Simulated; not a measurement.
# Collinear magnetic orders of AlFe3

Does AlFe3 prefer parallel or opposed moments?

Method: LDA; plane-wave spin-polarised DFT, collinear, default PAW files, self-consistent single point.

In doubt: warnings of the run leave room for a lower electronic state (steps 3, 4), so energies may not be the lowest and differences between runs may mislead.

## (1) Set-up

It takes space group Pm-3m (No. 221, cubic). The conventional cell has a = 3.639 Å, b = 3.639 Å, c = 3.639 Å, α = 90.00°, β = 90.00°, γ = 90.00°. Al has 12 Fe at 2.57 Å nearest. Fe has 4 Al at 2.57 Å and 8 Fe at 2.57 Å nearest. Farther neighbours are not listed.

## (2) Start 1: ferro +++

A self-consistent run from these starting moments shows which magnetic state they lead to.

All moments start parallel, the simplest order.

Input file input.yaml:

```yaml
crystal:
  lattice:
    - [3.63929111, 0.0, 0.0]
    - [0.0, 3.63929111, 0.0]
    - [0.0, 0.0, 3.63929111]
  atoms:
    - { symbol: Al, position: [0.0, 0.0, 0.0] }
    - { symbol: Fe, position: [0.0, 0.5, 0.5], spin: 2.8 }
    - { symbol: Fe, position: [0.5, 0.0, 0.5], spin: 2.8 }
    - { symbol: Fe, position: [0.5, 0.5, 0.0], spin: 2.8 }
magnetization:
  spin_polarized: true
kpoints:
  mp_grid: { grid: [12, 12, 12] }
hamiltonian:
  xc: lda
scf:
  occupations: { method: fermi_dirac, width: 0.05 }
checkpoint:
  write: ground.run
  compress: false
  write_wavefunctions: false
  write_every: 100000
```

Started as:

```sh
> dft run input.yaml --threads 2 --pin off --max-ram 5120MiB --backend cpu --events-out ev --progress --plain --runs-dir out
```

Numbers of over 12 decimals in the logs are rounded to 6 here.

The program printed:

```text
Engine: dft, aarch64-unknown-linux-gnu
Pseudopotentials: kind: paw
Pseudopotential: Al, paw, valence charge 3, recommended cutoff 420 eV (normal), Al.paw
Pseudopotential: Fe, paw, valence charge 16, recommended cutoff 420 eV (normal), Fe.paw
Functional definition: SPW92
  exchange = slater_x
  correlation = pw_c
Crystal: 4 atoms, lattice volume = 48.200 Å³
Basis set: ecut = 420 eV, 925 PW (Γ)
Bands: 36, of which v1, the nominal top of the filled ones, is band 26 counted from 1 (25 counted from 0)
Symmetry: 48 space group operations
Space group: Pm-3m (ITA 221), of the structure as read, at distance tolerance 3.6e-5 Å
Magnetic group: BNS 221.92 (UNI 1594), of the structure as read, at distance tolerance 3.6e-5 Å
k-points: 84 of 1728
Non-local potential: Al, projectors of the file, l = 0: 2, l = 1: 2, l = 2: 1
Non-local potential: Fe, projectors of the file, l = 0: 3, l = 1: 2, l = 2: 3, l = 3: 1
PAW form: soft (Blöchl's): semilocal exchange-correlation on the pseudo side does not see the compensation charge
PAW frozen core: Al, regenerated for the run's functional, and the local potential with it (the file was generated under x = pbe(κ = 0.804, μ = 0.219515), c = pbe(β = 0.066725))
PAW frozen core: Fe, regenerated for the run's functional, and the local potential with it (the file was generated under x = pbe(κ = 0.804, μ = 0.219515), c = pbe(β = 0.066725))
PAW one-centre angular grid: Al, 110 points (default); XC on 64 Gauss nodes
PAW one-centre angular grid: Fe, 590 points (default); XC on 64 Gauss nodes
Initial density: superposition of atomic densities (chi_scale 0.1, normalization cell)
Starting moments: Σ|m| = 8.4 μB on 3 of 4 sites
Initial wavefunctions: pseudopotential atomic-orbital guess
Functional: x = slater, c = lda
SCF iter   1: F=—  HF=-13773.736405 eV  |F-HF|=—  |Δ(HF+E_count)|=         —  Δρ=1.12e-1 (↑1.12e-1 ↓3.98e-2)  dr2=4.82e0  dr2_m=1.41e0  M=6.120 μB ∫|m|=6.295 μB  β_m=0.30  ethr=3.10e-3  ⟨swp⟩=5.6  Hψ=21828  notcnv=0  defer=25
Mixer restart at iter 1: flushing history
preconditioner: auto → Kerker (q_TF=auto, 2.754 Å⁻¹)  [metal: Δε(μ)=0.005 eV  Ē_g=7.184 eV  σ=0.050 eV  W_gap=0.02  n_scr=18 (ndim 8)  ℏωp=27.8 eV  f_vac=0.000  D(μ)=3.80/eV (n_scr^D=32)]
spin=Collinear: Kerker preconditioning applied to the charge; magnetization (m = ρ↑ − ρ↓) channel mixes plain (no charge-response kernel on spin).
SCF iter   2: F=—  HF=-13771.592767 eV  |F-HF|=—  |Δ(HF+E_count)|=    2.14e0  Δρ=2.38e-2 (↑2.15e-2 ↓2.38e-2)  dr2=3.86e-1  dr2_m=1.16e-1  M=6.789 μB ∫|m|=7.013 μB  β_m=0.34  ethr=3.10e-3  ⟨swp⟩=2.4  Hψ=10984  notcnv=0  defer=351
SCF iter   3: F=—  HF=-13772.194004 eV  |F-HF|=—  |Δ(HF+E_count)|=   6.01e-1  Δρ=1.46e-2 (↑9.48e-3 ↓1.46e-2)  dr2=2.25e-1  dr2_m=3.05e-2  M=6.876 μB ∫|m|=7.128 μB  β_m=0.64  ethr=7.57e-4  ⟨swp⟩=2.0  Hψ=7575  notcnv=0  defer=354
SCF iter   4: F=—  HF=-13773.145750 eV  |F-HF|=—  |Δ(HF+E_count)|=         —  Δρ=1.08e-2 (↑1.08e-2 ↓7.25e-3)  dr2=2.28e-1  dr2_m=4.33e-3  M=6.817 μB ∫|m|=7.106 μB  β_m=0.64  ethr=4.42e-4  ⟨swp⟩=3.0  Hψ=10928  notcnv=0  defer=351
Mixer restart at iter 4: flushing history
SCF iter   5: F=—  HF=-13773.267747 eV  |F-HF|=—  |Δ(HF+E_count)|=   1.22e-1  Δρ=4.88e-3 (↑4.88e-3 ↓4.41e-3)  dr2=6.08e-2  dr2_m=1.54e-3  M=6.758 μB ∫|m|=7.051 μB  β_m=0.70  ethr=4.42e-4  ⟨swp⟩=2.6  Hψ=10457  notcnv=0  defer=374
SCF iter   6: F=—  HF=-13773.265981 eV  |F-HF|=—  |Δ(HF+E_count)|=   1.77e-3  Δρ=5.41e-3 (↑5.41e-3 ↓3.54e-3)  dr2=5.58e-2  dr2_m=5.84e-4  M=6.772 μB ∫|m|=7.075 μB  β_m=0.69  ethr=1.19e-4  ⟨swp⟩=2.2  Hψ=9656  notcnv=0  defer=374
SCF iter   7: F=—  HF=-13773.246959 eV  |F-HF|=—  |Δ(HF+E_count)|=   1.90e-2  Δρ=3.92e-3 (↑3.92e-3 ↓1.82e-3)  dr2=1.03e-2  dr2_m=5.15e-4  M=6.726 μB ∫|m|=7.029 μB  β_m=0.85  ethr=1.09e-4  ⟨swp⟩=2.5  Hψ=9888  notcnv=0  defer=374
SCF iter   8: F=—  HF=-13773.254425 eV  |F-HF|=—  |Δ(HF+E_count)|=   7.47e-3  Δρ=2.26e-3 (↑2.26e-3 ↓1.35e-3)  dr2=4.37e-3  dr2_m=9.35e-5  M=6.736 μB ∫|m|=7.039 μB  β_m=0.92  ethr=2.01e-5  ⟨swp⟩=2.1  Hψ=8673  notcnv=0  defer=375
SCF iter   9: F=—  HF=-13773.254702 eV  |F-HF|=—  |Δ(HF+E_count)|=   2.77e-4  Δρ=3.93e-4 (↑3.93e-4 ↓2.58e-4)  dr2=1.70e-4  dr2_m=2.78e-6  M=6.746 μB ∫|m|=7.049 μB  β_m=0.96  ethr=8.58e-6  ⟨swp⟩=2.0  Hψ=8827  notcnv=0  defer=375
SCF iter  10: F=—  HF=-13773.254732 eV  |F-HF|=—  |Δ(HF+E_count)|=   2.99e-5  Δρ=1.15e-4 (↑1.15e-4 ↓7.79e-5)  dr2=1.59e-5  dr2_m=1.93e-7  M=6.747 μB ∫|m|=7.051 μB  β_m=0.98  ethr=3.34e-7  ⟨swp⟩=2.0  Hψ=7681  notcnv=0  defer=375
SCF iter  11: F=—  HF=-13773.254732 eV  |F-HF|=—  |Δ(HF+E_count)|=   7.69e-8  Δρ=6.51e-6 (↑5.52e-6 ↓6.51e-6)  dr2=5.41e-8  dr2_m=1.29e-9  M=6.748 μB ∫|m|=7.052 μB  β_m=0.99  ethr=3.11e-8  ⟨swp⟩=2.0  Hψ=8117  notcnv=0  defer=375
SCF iter  12: F=-13773.254732 eV  HF=-13773.254732 eV  |F-HF|=4.10e-8  |Δ(HF+E_count)|=   5.55e-8  Δρ=5.98e-6 (↑5.98e-6 ↓5.14e-6)  dr2=4.82e-8  dr2_m=1.35e-10  M=6.748 μB ∫|m|=7.052 μB  ethr=1.06e-10  ⟨swp⟩=1.1  Hψ=17118  notcnv=0
SCF 1 converged in 12 iterations: F = -13773.254732 eV  dr2 = 4.82e-8
  greatest PAW one-centre occupation: 1.003 electrons in one spin orbital (limit 2), on the Fe atom at site 3 (counted from 0), in its partial waves of l = 1
SCF converged after 12 iterations
Magnetization: 6.7479 μB (28.8739 up, 22.1261 down)
Absolute magnetization: 7.0520 μB (∫|ρ↑−ρ↓|, with the PAW one-centre terms)
Spin contamination: 0.1004 ħ² per cell (⟨S²⟩ above its minimum at these occupations)
Per-site moments (μB) at R_I (Å): [(-0.079669, 1.061514), (2.270672, 1.061514), (2.270672, 1.061514), (2.270672, 1.061514)]
Free energy (F): -13773.254732 eV
Harris-Foulkes:  -13773.254732 eV  (|F-HF|=4.10e-8)
Internal energy: -13773.235017 eV  (E = F + TS)
E sigma→0 (E₀):  -13773.244875 eV
Entropy (-TS):   -0.019715 eV (-4.929 meV/atom)
Fermi energy:    15.464184 eV
--- Per-component energies (eV) ---
  E_band       = -742.688493
  E_kinetic    = 1078.446468
  E_local      = -7518.594177  (includes V_loc(G=0)·N_el)
  E_nonlocal   = 679.971625
  E_hartree    = 3202.101351
  E_xc         = -391.434519
  E_vxc        = -484.943938  (∫ρ·V_xc dr)
  E_paw        = -4361.494351  (= ΣΔE_a)
  E_vpaw       = -901.748811  (= ΣTr[D̂ρ^β])
  E_aug_tail   = 0.002375  (compensation charges beyond the density's cutoff)
  E_ewald      = -6463.494112
  E_core_change = 1.260324  (= ΣΔE_core)
  E_smearing   = -0.019715  (= −TS)
  E_closure    = -0.000000  (closes the sum)
  Σ components = -13773.254732   (vs F -13773.254732, Δ=0.00e0)
```

The job ended after 9.6 s (2 threads of Arm Neoverse V2, shared host; peak memory 0.5 GiB).

Site moment by atom:

```tsv
atom	site moment (μB)
Al1	-0.08
Fe2	2.27
Fe3	2.27
Fe4	2.27
```

The run ends ferromagnetic, with moments up to 2.27 μB.

## (3) Start 2: ferri ++−

Opposed moments come next; the k mesh has the same density, so that energies compare.

input.yaml, as its differences from that of step 2:

```diff
@@ -9,3 +9,3 @@
     - { symbol: Fe, position: [0.5, 0.0, 0.5], spin: 2.8 }
-    - { symbol: Fe, position: [0.5, 0.5, 0.0], spin: 2.8 }
+    - { symbol: Fe, position: [0.5, 0.5, 0.0], spin: -2.8 }
 magnetization:
```

The program printed:

```text
[...]
Crystal: 4 atoms, lattice volume = 48.200 Å³
Basis set: ecut = 420 eV, 925 PW (Γ)
Bands: 36, of which v1, the nominal top of the filled ones, is band 26 counted from 1 (25 counted from 0)
Symmetry: 16 space group operations
[...]
k-points: 196 of 1728
[...]
Starting moments: Σ|m| = 8.4 μB on 3 of 4 sites
[...]
SCF iter   1: F=—  HF=-13773.632869 eV  |F-HF|=—  |Δ(HF+E_count)|=         —  Δρ=1.19e-1 (↑1.19e-1 ↓8.70e-2)  dr2=5.20e0  dr2_m=3.00e0  M=1.744 μB ∫|m|=5.597 μB  β_m=0.30  ethr=3.10e-3  ⟨swp⟩=5.3  Hψ=51051  notcnv=0  defer=136
[...]
SCF iter  14: F=-13772.674680 eV  HF=-13772.674680 eV  |F-HF|=4.22e-8  |Δ(HF+E_count)|=  9.02e-10  Δρ=5.24e-6 (↑5.24e-6 ↓4.17e-6)  dr2=4.28e-8  dr2_m=5.56e-10  M=1.782 μB ∫|m|=5.364 μB  ethr=4.20e-11  ⟨swp⟩=1.1  Hψ=34552  notcnv=0
SCF 1 converged in 14 iterations: F = -13772.674680 eV  dr2 = 4.28e-8
[...]
Starting moments: Σ|m| = 8.4 μB on 3 of 4 sites; this step starts from the density that it was given
[...]
iter 1 solved again at ethr=8.42e-11 eV; its pass at ethr=1.96e-6 eV (dr2=4.29e-8 eV) is discarded
[...]
SCF iter   4: F=—  HF=-13773.254737 eV  |F-HF|=—  |Δ(HF+E_count)|=   3.21e-3  Δρ=3.13e-4 (↑1.13e-4 ↓3.13e-4)  dr2=9.44e-5  dr2_m=6.23e-6  M=6.748 μB ∫|m|=7.052 μB  ethr=1.96e-6  ⟨swp⟩=1.0  Hψ=36015  notcnv=0
this SCF's setup event announced max_iter 4: a cap that the engine derives, which gives way to 186 iterations because this look along open shells stands lower than the state that it set out from. From here on the SCF can send more iterations than it announced.
SCF iter   5: F=—  HF=-13773.254732 eV  |F-HF|=—  |Δ(HF+E_count)|=   4.89e-6  Δρ=1.61e-5 (↑1.61e-5 ↓1.02e-5)  dr2=1.32e-7  dr2_m=2.16e-8  M=6.748 μB ∫|m|=7.052 μB  ethr=2.31e-7  ⟨swp⟩=1.0  Hψ=29979  notcnv=0
[...]
SCF iter   7: F=-13773.254732 eV  HF=-13773.254732 eV  |F-HF|=3.36e-9  |Δ(HF+E_count)|=  2.18e-11  Δρ=2.12e-6 (↑2.12e-6 ↓1.25e-6)  dr2=2.43e-9  dr2_m=2.08e-10  M=6.748 μB ∫|m|=7.052 μB  ethr=4.85e-12  ⟨swp⟩=1.2  Hψ=44895  notcnv=0
SCF 2 converged in 7 iterations: F = -13773.254732 eV  dr2 = 2.43e-9
[...]
WARN: an SCF from ferromagnetic starting moments (0.00, 2.80, 2.80, 2.80 Bohr magnetons, atom by atom) was not made, by what the run has read of turns of its moments that order reads lower: the deck asks for what bars it, or types moments that do (magnetization.spin_polarized, in the input reference, names some of the keys), or the run goes by scf.lower_state_search: light, the default, which as a rule tries one only behind a close that has lost an order of both signs, or on which an open d or half-filled 4f shell of a PAW file has lost a moment that was set nearer to Hund's than to what is left; [rest of the remark cut]
SCF converged after 14 iterations
Magnetization: 1.7817 μB (26.3909 up, 24.6091 down)
Absolute magnetization: 5.3649 μB (∫|ρ↑−ρ↓|, with the PAW one-centre terms)
[...]
Per-site moments (μB) at R_I (Å): [(-0.015055, 1.061514), (1.732985, 1.061514), (1.732985, 1.061514), (-1.683518, 1.061514)]
Free energy (F): -13772.674680 eV
[...]
Internal energy: -13772.628170 eV  (E = F + TS)
E sigma→0 (E₀):  -13772.651425 eV
Entropy (-TS):   -0.046510 eV (-11.627 meV/atom)
Fermi energy:    15.445718 eV
[...]
```

The job ended after 2.3 min (2 threads; peak memory 2 GiB; 4.6 min of CPU time).

Site moment by atom:

```tsv
atom	site moment (μB)
Al1	-0.02
Fe2	1.73
Fe3	1.73
Fe4	-1.68
```

The run ends ferrimagnetic, with moments up to 1.73 μB, 145 meV an atom above the first run in free energy.

## (4) Start 3: antiferro q=(0,1/2,1/2) +−+−+−

Wavevectors q are in fractions of the reciprocal vectors of the first cell as typed.

The cell is doubled to 8 atoms to hold this order.

input.yaml, the sections that differ from step 3:

```yaml
crystal:
  lattice:
    - [3.63929111, 0.0, 0.0]
    - [0.0, 7.27858222, 0.0]
    - [0.0, 3.63929111, 3.63929111]
  atoms:
    - { symbol: Al, position: [0.0, 0.0, 0.0] }
    - { symbol: Al, position: [0.0, 0.5, 0.0] }
    - { symbol: Fe, position: [0.0, 0.0, 0.5], spin: 2.8 }
    - { symbol: Fe, position: [0.0, 0.5, 0.5], spin: -2.8 }
    - { symbol: Fe, position: [0.5, 0.75, 0.5], spin: 2.8 }
    - { symbol: Fe, position: [0.5, 0.25, 0.5], spin: -2.8 }
    - { symbol: Fe, position: [0.5, 0.25, 0.0], spin: 2.8 }
    - { symbol: Fe, position: [0.5, 0.75, 0.0], spin: -2.8 }
kpoints:
  mp_grid: { grid: [12, 6, 12] }
# magnetization, hamiltonian, scf, checkpoint: as in step 3
```

The program printed:

```text
[...]
Crystal: 8 atoms, lattice volume = 96.401 Å³
Basis set: ecut = 420 eV, 1877 PW (Γ)
Bands: 72, of which v1, the nominal top of the filled ones, is band 51 counted from 1 (50 counted from 0)
Symmetry: 4 space group operations
[...]
k-points: 175 of 864 (time reversal used)
[...]
Starting moments: Σ|m| = 16.8 μB on 6 of 8 sites
[...]
Per-site moments (μB) at R_I (Å): [(0.00399555, 1.061514), (-0.00399555, 1.061514), (1.961595, 1.061514), (-1.961595, 1.061514), (1.791256, 1.061514), (-1.791256, 1.061514), (1.791256, 1.061514), (-1.791256, 1.061514)]
Free energy (F): -27545.626915 eV
[...]
Internal energy: -27545.535445 eV  (E = F + TS)
E sigma→0 (E₀):  -27545.581180 eV
Entropy (-TS):   -0.091470 eV (-11.434 meV/atom)
Fermi energy:    15.422364 eV
[...]
[key lines of the parts left out:]
SCF converged after 15 iterations
Magnetization: 0.0000 μB (51.0000 up, 51.0000 down)
```

The job ended after 1.7 min (2 threads; peak memory 1.5 GiB).

Site moment by atom:

```tsv
atom	site moment (μB)
Al1	0.00
Al2	0.00
Fe3	1.96
Fe4	-1.96
Fe5	1.79
Fe6	-1.79
Fe7	1.79
Fe8	-1.79
```

The run ends antiferromagnetic, with moments up to 1.96 μB, 110 meV an atom above the first run in free energy.

(Continued in part 2 of 2.)

[Logs and program files are shortened in this print: banners, set-up blocks, solver, clock and traceback lines can be left out without a mark of their own.]

[Logs are printed without paths, hosts, clocks, repeated set-up lines and the standing remarks that a program may print on its own settings, such as how far it seeks lower states.]

[Hosts, paths, dates, database ids (printed as entryN), source tags and the programs' standing remarks are cut or masked in the printed files.]

[Where a cell is said to come from a database of computed structures, the database is the Materials Project.]
